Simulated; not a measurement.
# Collinear magnetic orders of VBr3

A self-consistent run ends on one state, which hangs on the start. Several orders of VBr3 are therefore started and their energies compared.

Method: PBEsol with U = 3.2 eV on V d; plane-wave spin-polarised DFT, collinear, default PAW files, self-consistent single point.

### 1. The structure

It takes space group P6_3/mmc (No. 194, hexagonal). Conventional cell: a = 9.943 Å, b = 9.943 Å, c = 3.363 Å, α = 90.00°, β = 90.00°, γ = 120.00°. Nearest to V lie 6 Br at 2.56 Å. Nearest to Br lie 2 V at 2.56 Å. Farther neighbours and most contacts between anions are not listed.

As a file:

```cif
data_structure
_symmetry_space_group_name_H-M 'P 1'
_symmetry_Int_Tables_number 1
_cell_length_a 9.9427
_cell_length_b 9.9427
_cell_length_c 3.3635
_cell_angle_alpha 90.000
_cell_angle_beta 90.000
_cell_angle_gamma 120.000
_cell_volume 287.96
loop_
_atom_site_label
_atom_site_type_symbol
_atom_site_fract_x
_atom_site_fract_y
_atom_site_fract_z
_atom_site_occupancy
V1 V 0.66667 0.33333 0.25000 1
V2 V 0.33333 0.66667 0.75000 1
Br3 Br 0.44195 0.22098 0.75000 1
Br4 Br 0.77902 0.22098 0.75000 1
Br5 Br 0.77902 0.55805 0.75000 1
Br6 Br 0.55805 0.77902 0.25000 1
Br7 Br 0.22098 0.77902 0.25000 1
Br8 Br 0.22098 0.44195 0.25000 1
```

### 2. Order 1, typed as ferro ++

A self-consistent run from these starting moments shows which magnetic state they lead to.

All moments start parallel, the simplest order.

input.yaml reads:

```yaml
crystal:
  lattice:
    - [9.9426835991, 0.0, 0.0]
    - [-4.9713417996, 8.6106165786, 0.0]
    - [0.0, 0.0, 3.363495]
  atoms:
    - { symbol: V, position: [0.66666667, 0.33333333, 0.25], spin: 2.0 }
    - { symbol: V, position: [0.33333333, 0.66666667, 0.75], spin: 2.0 }
    - { symbol: Br, position: [0.44195, 0.220975, 0.75] }
    - { symbol: Br, position: [0.779025, 0.220975, 0.75] }
    - { symbol: Br, position: [0.779025, 0.55805, 0.75] }
    - { symbol: Br, position: [0.55805, 0.779025, 0.25] }
    - { symbol: Br, position: [0.220975, 0.779025, 0.25] }
    - { symbol: Br, position: [0.220975, 0.44195, 0.25] }
magnetization:
  spin_polarized: true
kpoints:
  mp_grid: { grid: [4, 4, 10] }
hamiltonian:
  xc: pbesol
  hubbard: { sites: [{ species: V, l: d, u_eff: 3.2 }] }
scf:
  occupations: { method: fermi_dirac, width: 0.1 }
checkpoint:
  write: ground.run
  compress: false
  write_wavefunctions: false
  write_every: 100000
```

Run with:

```bash
dft run input.yaml --threads 8 --pin off --max-ram 15360MiB --backend cpu --events-out ev --progress --plain --runs-dir out
```

Numbers of over 12 decimals in the logs are rounded to 6 here.

The log of the run:

```text
V: projections on atomic orbitals take those of the free atom [Ne] 3s2 3p6 3d3 4s2, of charge +0.00 (hamiltonian.pseudopotentials.projection_atoms); the dataset's partial waves leave at most 5.8e-7 of an orbital's norm unspanned inside its sphere
Br: projections on atomic orbitals take those of the free atom [Ar 3d10] 4s2 4p5, of charge +0.00 (hamiltonian.pseudopotentials.projection_atoms); the dataset's partial waves leave at most 2.8e-6 of an orbital's norm unspanned inside its sphere
Engine: dft, aarch64-unknown-linux-gnu
Pseudopotentials: kind: paw
Pseudopotential: V, paw, valence charge 13, recommended cutoff 420 eV (normal), V.paw
Pseudopotential: Br, paw, valence charge 7, recommended cutoff 420 eV (normal), Br.paw
Functional definition: PBEsol
  exchange = pbesol_x
  correlation = pbesol_c
Crystal: 8 atoms, lattice volume = 287.958 Å³
Basis set: ecut = 420 eV, 5663 PW (Γ)
Bands: 44, of which v1, the nominal top of the filled ones, is band 34 counted from 1 (33 counted from 0)
Symmetry: 24 space group operations
Space group: P63/mmc (ITA 194), of the structure as read, at distance tolerance 6.6e-5 Å
Magnetic group: BNS 194.263 (UNI 1493), of the structure as read, at distance tolerance 6.6e-5 Å
k-points: 24 of 160
Non-local potential: V, projectors of the file, l = 0: 3, l = 1: 2, l = 2: 3, l = 3: 1
Non-local potential: Br, projectors of the file, l = 0: 2, l = 1: 2, l = 2: 2
PAW form: soft (Blöchl's): semilocal exchange-correlation on the pseudo side does not see the compensation charge
PAW frozen core: V, regenerated for the run's functional, and the local potential with it (the file was generated under x = pbe(κ = 0.804, μ = 0.219515), c = pbe(β = 0.066725))
PAW frozen core: Br, regenerated for the run's functional, and the local potential with it (the file was generated under x = pbe(κ = 0.804, μ = 0.219515), c = pbe(β = 0.066725))
PAW one-centre angular grid: V, 590 points (default); XC on 64 Gauss nodes
PAW one-centre angular grid: Br, 110 points (default); XC on 64 Gauss nodes
Initial density: superposition of atomic densities (chi_scale 0.1, normalization cell, long waves kept (reshape's long-wave potential 0.20 eV rms))
Starting moments: Σ|m| = 4 μB on 2 of 8 sites
Initial wavefunctions: pseudopotential atomic-orbital guess
Functional: x = pbesol(κ = 0.804, μ = 0.123457), c = pbesol(β = 0.046)
SCF iter   1: F=—  HF=-22193.898162 eV  |F-HF|=—  |Δ(HF+E_count)|=         —  Δρ=6.71e-2 (↑6.71e-2 ↓2.57e-2)  dr2=5.52e1  dr2_m=1.46e0  M=4.386 μB ∫|m|=7.120 μB  β_m=1.00  ethr=3.10e-3  ⟨swp⟩=8.2  Hψ=9567  notcnv=0
preconditioner: auto → none  [metal: Δε(μ)=0.006 eV  Ē_g=7.396 eV  σ=0.100 eV  W_gap=0.01  n_scr=44 (ndim 8)  ℏωp=15.8 eV  f_vac=0.185  D(μ)=7.35/eV (n_scr^D=44)  sad-step TF]
SCF iter   2: F=—  HF=-22190.741100 eV  |F-HF|=—  |Δ(HF+E_count)|=    3.16e0  Δρ=2.74e-2 (↑2.74e-2 ↓8.54e-3)  dr2=3.45e0  dr2_m=4.31e-1  M=4.000 μB ∫|m|=5.924 μB  β_m=0.30  ethr=3.10e-3  ⟨swp⟩=3.4  Hψ=5119  notcnv=0  defer=10
SCF iter   3: F=—  HF=-22190.211309 eV  |F-HF|=—  |Δ(HF+E_count)|=   5.30e-1  Δρ=1.85e-2 (↑1.85e-2 ↓4.27e-3)  dr2=7.92e-1  dr2_m=2.15e-1  M=4.000 μB ∫|m|=5.817 μB  β_m=0.30  ethr=3.10e-3  ⟨swp⟩=3.1  Hψ=4152  notcnv=0  defer=16
SCF iter   4: F=—  HF=-22190.360689 eV  |F-HF|=—  |Δ(HF+E_count)|=   1.49e-1  Δρ=8.64e-3 (↑8.64e-3 ↓3.31e-3)  dr2=1.24e-1  dr2_m=6.24e-2  M=4.000 μB ∫|m|=5.957 μB  β_m=1.00  ethr=1.16e-3  ⟨swp⟩=3.0  Hψ=4216  notcnv=0  defer=45
SCF iter   5: F=—  HF=-22190.546241 eV  |F-HF|=—  |Δ(HF+E_count)|=   1.86e-1  Δρ=2.98e-3 (↑2.98e-3 ↓9.78e-4)  dr2=4.78e-2  dr2_m=3.63e-3  M=4.000 μB ∫|m|=6.108 μB  β_m=1.00  ethr=1.82e-4  ⟨swp⟩=2.2  Hψ=4275  notcnv=0  defer=54
SCF iter   6: F=—  HF=-22190.600181 eV  |F-HF|=—  |Δ(HF+E_count)|=   5.39e-2  Δρ=1.40e-3 (↑1.40e-3 ↓3.67e-4)  dr2=7.56e-3  dr2_m=1.72e-3  M=4.000 μB ∫|m|=6.007 μB  β_m=0.30  ethr=7.03e-5  ⟨swp⟩=2.5  Hψ=3478  notcnv=0  defer=54
SCF iter   7: F=—  HF=-22190.638272 eV  |F-HF|=—  |Δ(HF+E_count)|=   3.81e-2  Δρ=1.40e-3 (↑1.40e-3 ↓1.72e-4)  dr2=6.54e-3  dr2_m=1.57e-3  M=4.000 μB ∫|m|=5.980 μB  β_m=0.30  ethr=1.11e-5  ⟨swp⟩=1.4  Hψ=2138  notcnv=0  defer=54
SCF iter   8: F=—  HF=-22190.659741 eV  |F-HF|=—  |Δ(HF+E_count)|=   2.15e-2  Δρ=8.31e-4 (↑6.80e-4 ↓8.31e-4)  dr2=8.20e-3  dr2_m=3.86e-4  M=4.000 μB ∫|m|=6.019 μB  β_m=0.30  ethr=9.62e-6  ⟨swp⟩=2.0  Hψ=3662  notcnv=0  defer=54
SCF iter   9: F=—  HF=-22190.670955 eV  |F-HF|=—  |Δ(HF+E_count)|=   1.12e-2  Δρ=6.27e-4 (↑6.27e-4 ↓4.31e-4)  dr2=1.05e-4  dr2_m=7.07e-4  M=4.000 μB ∫|m|=5.976 μB  β_m=0.30  ethr=9.62e-6  ⟨swp⟩=1.3  Hψ=2279  notcnv=0  defer=54
Mixer restart at iter 9: flushing history
spin-set hold released at iteration 9 (site moments contracting): the magnetisation degrees of freedom join the quasi-Newton model from the next iteration; the mixer history was flushed
[...]
SCF 1 converged in 17 iterations: F = -22190.689407 eV  dr2 = 6.28e-9
  greatest PAW one-centre occupation: 0.999 electrons in one spin orbital (limit 2), on the V atom at site 1 (counted from 0), in its partial waves of l = 0
Symmetry: 8 space group operations
k-points: 42 of 160
Initial density: read from a saved state, or passed on in memory by an earlier SCF of this step, an earlier step, the calling program or the single point that the run made first
Starting moments: Σ|m| = 4 μB on 2 of 8 sites; this step starts from the density that it was given
[...]
preconditioner: auto → Resta (q_TF=auto, 2.145 Å⁻¹)  ε∞=4.2  [insulator: Δε(μ)=1.488 eV  Ē_g=8.789 eV  σ=0.100 eV  W_gap=1.00  n_scr=44 (ndim 8)  ℏωp=15.8 eV  f_vac=0.220  D(μ)=0.00/eV (n_scr^D=0)  ε∞_Penn≈4.2  vacuum switching on, ρ_ref=5.6e-3 e/Å³]
spin=Collinear: Resta preconditioning applied to the charge; magnetization (m = ρ↑ − ρ↓) channel mixes plain (no charge-response kernel on spin).
[...]
SCF 2 converged in 8 iterations: F = -22191.201962 eV  dr2 = 2.61e-8
[...]
preconditioner: auto → Resta (q_TF=auto, 2.145 Å⁻¹)  ε∞=4.2  [insulator: Δε(μ)=1.446 eV  Ē_g=8.789 eV  σ=0.100 eV  W_gap=1.00  n_scr=44 (ndim 8)  ℏωp=15.8 eV  f_vac=0.220  D(μ)=0.00/eV (n_scr^D=0)  ε∞_Penn≈4.2  vacuum switching on, ρ_ref=5.6e-3 e/Å³]
spin=Collinear: Resta preconditioning applied to the charge; magnetization (m = ρ↑ − ρ↓) channel mixes plain (no charge-response kernel on spin).
[...]
SCF 3 converged in 9 iterations: F = -22191.201981 eV  dr2 = 1.64e-8
[...]
preconditioner: auto → Resta (q_TF=auto, 2.145 Å⁻¹)  ε∞=4.3  [insulator: Δε(μ)=0.494 eV  Ē_g=8.716 eV  σ=0.100 eV  W_gap=0.82  n_scr=44 (ndim 8)  ℏωp=15.8 eV  f_vac=0.220  D(μ)=0.40/eV (n_scr^D=0)  ε∞_Penn≈4.3  vacuum switching on, ρ_ref=5.5e-3 e/Å³]
spin=Collinear: Resta preconditioning applied to the charge; magnetization (m = ρ↑ − ρ↓) channel mixes plain (no charge-response kernel on spin).
[...]
preconditioner: auto → none  [metal: Δε(μ)=0.004 eV  Ē_g=8.453 eV  σ=0.100 eV  W_gap=0.01  n_scr=44 (ndim 8)  ℏωp=15.8 eV  f_vac=0.219  D(μ)=5.07/eV (n_scr^D=18)]
[...]
SCF 4 converged in 7 iterations: F = -22190.689407 eV  dr2 = 7.52e-9
[...]
eigensolver tolerance schedule: the retry pair's looser diagonalisation over-reported the residual by 14401.70 of it (diagonalisation noise at an unbounded share of the residual, at the tolerance the schedule requests for it); recorded, not acted on — ethr = c·dr2/N_el stays at c = 1.0e-1
preconditioner: auto → Resta (q_TF=auto, 2.145 Å⁻¹)  ε∞=4.5  [insulator: Δε(μ)=1.183 eV  Ē_g=8.484 eV  σ=0.100 eV  W_gap=0.99  n_scr=44 (ndim 8)  ℏωp=15.8 eV  f_vac=0.220  D(μ)=0.02/eV (n_scr^D=0)  ε∞_Penn≈4.5  vacuum switching on, ρ_ref=5.2e-3 e/Å³]
spin=Collinear: Resta preconditioning applied to the charge; magnetization (m = ρ↑ − ρ↓) channel mixes plain (no charge-response kernel on spin).
[...]
SCF 5 converged in 3 iterations: F = -22191.201962 eV  dr2 = 5.84e-9
Symmetry: 4 space group operations
k-points: 42 of 160 (time reversal used)
Initial wavefunctions: those read from a saved state, or passed on in memory by an earlier step or the calling program
[...]
spin=Collinear: Resta preconditioning applied to the charge; magnetization (m = ρ↑ − ρ↓) channel mixes plain (no charge-response kernel on spin).
[...]
SCF 6 converged in 14 iterations: F = -22191.205217 eV  dr2 = 1.75e-8
[...]
preconditioner: auto → Resta (q_TF=auto, 2.145 Å⁻¹)  ε∞=4.5  [insulator: Δε(μ)=1.221 eV  Ē_g=8.485 eV  σ=0.100 eV  W_gap=1.00  n_scr=44 (ndim 8)  ℏωp=15.8 eV  f_vac=0.220  D(μ)=0.01/eV (n_scr^D=0)  ε∞_Penn≈4.5  vacuum switching on, ρ_ref=5.2e-3 e/Å³]
spin=Collinear: Resta preconditioning applied to the charge; magnetization (m = ρ↑ − ρ↓) channel mixes plain (no charge-response kernel on spin).
[...]
SCF 7 converged in 2 iterations: F = -22191.205217 eV  dr2 = 7.92e-9
Symmetry: 2 space group operations
k-points: 60 of 160 (time reversal used)
iter 1 solved again at ethr=1.31e-11 eV; its pass at ethr=1.47e-6 eV (dr2=8.89e-9 eV) is discarded
SCF iter   1: F=—  HF=-22191.205217 eV  |F-HF|=—  |Δ(HF+E_count)|=         —  Δρ=9.90e-7 (↑9.34e-7 ↓9.90e-7)  dr2=8.50e-9  dr2_m=6.13e-10  M=4.000 μB ∫|m|=4.952 μB  ethr=1.31e-11  ⟨swp⟩=1.0  Hψ=29006  notcnv=0
spin=Collinear: Resta preconditioning applied to the charge; magnetization (m = ρ↑ − ρ↓) channel mixes plain (no charge-response kernel on spin).
SCF iter   2: F=—  HF=-22191.205218 eV  |F-HF|=—  |Δ(HF+E_count)|=   1.04e-6  Δρ=3.57e-5 (↑3.00e-5 ↓3.57e-5)  dr2=1.08e-5  dr2_m=1.67e-6  M=4.000 μB ∫|m|=4.952 μB  ethr=1.47e-6  ⟨swp⟩=1.0  Hψ=19783  notcnv=0
SCF iter   3: F=—  HF=-22191.205217 eV  |F-HF|=—  |Δ(HF+E_count)|=   9.05e-7  Δρ=6.68e-6 (↑5.92e-6 ↓6.68e-6)  dr2=6.19e-7  dr2_m=2.16e-8  M=4.000 μB ∫|m|=4.952 μB  ethr=2.04e-8  ⟨swp⟩=1.0  Hψ=14270  notcnv=0
SCF iter   4: F=-22191.205217 eV  HF=-22191.205217 eV  |F-HF|=1.15e-8  |Δ(HF+E_count)|=   1.89e-7  Δρ=1.36e-6 (↑1.36e-6 ↓8.07e-7)  dr2=1.49e-8  dr2_m=8.73e-10  M=4.000 μB ∫|m|=4.952 μB  ethr=1.47e-10  ⟨swp⟩=1.3  Hψ=14078  notcnv=0
an SCF along what the orbitals of the run's state read of its open shells (or to have them read: on a GPU, or by another smearing), with 22 of the crystal's symmetry operations given up (60 k-points in place of 24), reached no lower state that the run goes on to. This is no proof of a minimum
k-points: 60 of 160
iter 1 solved again at ethr=7.91e-11 eV; its pass at ethr=1.47e-6 eV (dr2=5.38e-8 eV) is discarded
SCF iter   1: F=—  HF=-22191.201963 eV  |F-HF|=—  |Δ(HF+E_count)|=         —  Δρ=8.87e-7 (↑8.87e-7 ↓7.31e-7)  dr2=6.80e-9  dr2_m=7.90e-10  M=4.000 μB ∫|m|=4.952 μB  ethr=7.91e-11  ⟨swp⟩=1.0  Hψ=61146  notcnv=0
spin=Collinear: Resta preconditioning applied to the charge; magnetization (m = ρ↑ − ρ↓) channel mixes plain (no charge-response kernel on spin).
SCF iter   2: F=—  HF=-22191.201977 eV  |F-HF|=—  |Δ(HF+E_count)|=   1.48e-5  Δρ=4.41e-5 (↑3.72e-5 ↓4.41e-5)  dr2=6.43e-5  dr2_m=1.73e-6  M=4.000 μB ∫|m|=4.952 μB  ethr=1.47e-6  ⟨swp⟩=1.0  Hψ=21686  notcnv=0
SCF iter   3: F=—  HF=-22191.201963 eV  |F-HF|=—  |Δ(HF+E_count)|=   1.43e-5  Δρ=8.32e-6 (↑7.64e-6 ↓8.32e-6)  dr2=9.03e-7  dr2_m=2.85e-8  M=4.000 μB ∫|m|=4.952 μB  ethr=9.95e-8  ⟨swp⟩=1.0  Hψ=14051  notcnv=0
SCF iter   4: F=-22191.201963 eV  HF=-22191.201963 eV  |F-HF|=2.24e-9  |Δ(HF+E_count)|=   2.63e-7  Δρ=8.98e-7 (↑8.98e-7 ↓5.78e-7)  dr2=4.58e-9  dr2_m=5.05e-10  M=4.000 μB ∫|m|=4.952 μB  ethr=1.47e-10  ⟨swp⟩=1.5  Hψ=13578  notcnv=0
SCF 8 converged in 4 iterations: F = -22191.201963 eV  dr2 = 4.58e-9
an SCF from an earlier converged SCF that another search, or another magnetic order, replaced, along what its orbitals showed of its open shells (or to have them read), with 20 of the crystal's symmetry operations given up (60 k-points in place of 24), reached no lower state that the run goes on to. This is no proof of a minimum
SCF converged after 2 iterations
Stability not told: the SCF's own minimisation came to no verdict on its close; the lowest value that the minimisation read is 2.5e-3 (residual 3.1e-5): no lower mode is shown, and none is ruled out
Magnetization: 4.0000 μB (36.0000 up, 32.0000 down)
Absolute magnetization: 4.9465 μB (∫|ρ↑−ρ↓|, with the PAW one-centre terms)
Spin contamination: 0.1210 ħ² per cell (⟨S²⟩ above its minimum at these occupations)
Per-site moments (μB) at R_I (Å): [(1.925100, 1.057506), (1.925100, 1.057506), (-0.059055, 1.057506), (-0.059588, 1.057506), (-0.057420, 1.057506), (-0.059055, 1.057506), (-0.057420, 1.057506), (-0.059588, 1.057506)]
Free energy (F): -22191.205217 eV
Harris-Foulkes:  -22191.205217 eV  (|F-HF|=4.62e-9)
Internal energy: -22191.204068 eV  (E = F + TS)
E sigma→0 (E₀):  -22191.204643 eV
Entropy (-TS):   -0.001148 eV (-0.144 meV/atom)
Fermi energy:    2.204933 eV
--- Per-component energies (eV) ---
  E_band       = -863.328770
  E_kinetic    = 1463.066426
  E_local      = -7628.128857  (includes V_loc(G=0)·N_el)
  E_nonlocal   = 341.433785
  E_hartree    = 3187.652209
  E_xc         = -1822.489632
  E_vxc        = -945.014968  (∫ρ·V_xc dr)
  E_hubbard    = 3.637379  (on-site DFT+U / exact-exchange correction)
  E_vhub       = -3.823883  (the Hubbard potential's part of the band-sum identity)
  E_paw        = -15392.156084  (= ΣΔE_a)
  E_vpaw       = -466.164247  (= ΣTr[D̂ρ^β])
  E_aug_tail   = 0.000509  (compensation charges beyond the density's cutoff)
  E_ewald      = -2345.072784
  E_core_change = 0.852980  (= ΣΔE_core)
  E_smearing   = -0.001148  (= −TS)
  E_closure    = -0.000000  (closes the sum)
  Σ components = -22191.205217   (vs F -22191.205217, Δ=0.00e0)
--- Band table (eV; the first three rows and the last of 84) ---
  k-point 0 ↑: bands = [... 30 lower, 0.0402, 0.8038, 0.9225, 0.9993, 1.3619, 1.3771, 3.2763, 3.2814, ... 6 higher]
  k-point 1 ↑: bands = [... 30 lower, 0.0041, 0.6736, 0.6956, 1.0276, 1.4376, 1.4495, 3.2326, 3.2368, ... 6 higher]
  k-point 2 ↑: bands = [... 30 lower, 0.1830, 0.4469, 0.6026, 1.0948, 1.4575, 1.4647, 3.2253, 3.2268, ... 6 higher]
  k-point 41 ↓: bands = [... 30 lower, 0.9995, 0.9995, 4.1778, 4.1778, 4.9270, 4.9270, 5.3705, 5.3705, ... 6 higher]
Occupation matrices written to <dir>
```

The job ended after 6.4 min (8 threads of Arm Neoverse V2, shared host; peak memory 3.7 GiB).

Reading the cycles: dr2 is the Hartree energy of the density residual (eV), the measure of convergence; HF is the Harris–Foulkes estimate of the energy, which meets the free energy F at convergence.

Site moment by atom:

| atom | site moment (μB) |
| --- | --- |
| V1 | 1.93 |
| V2 | 1.93 |
| Br3 | -0.06 |
| Br4 | -0.06 |
| Br5 | -0.06 |
| Br6 | -0.06 |
| Br7 | -0.06 |
| Br8 | -0.06 |

The run ends ferromagnetic, with moments up to 1.93 μB.

(Continued in part 2 of 3.)

[Logs and program files are shortened in this print: banners, set-up blocks, solver, clock and traceback lines can be left out without a mark of their own.]

[Logs are printed without paths, hosts, clocks, repeated set-up lines and the standing remarks that a program may print on its own settings, such as how far it seeks lower states.]

[Hosts, paths, dates, database ids (printed as entryN), source tags and the programs' standing remarks are cut or masked in the printed files.]

[Where a cell is said to come from a database of computed structures, the database is the Materials Project.]
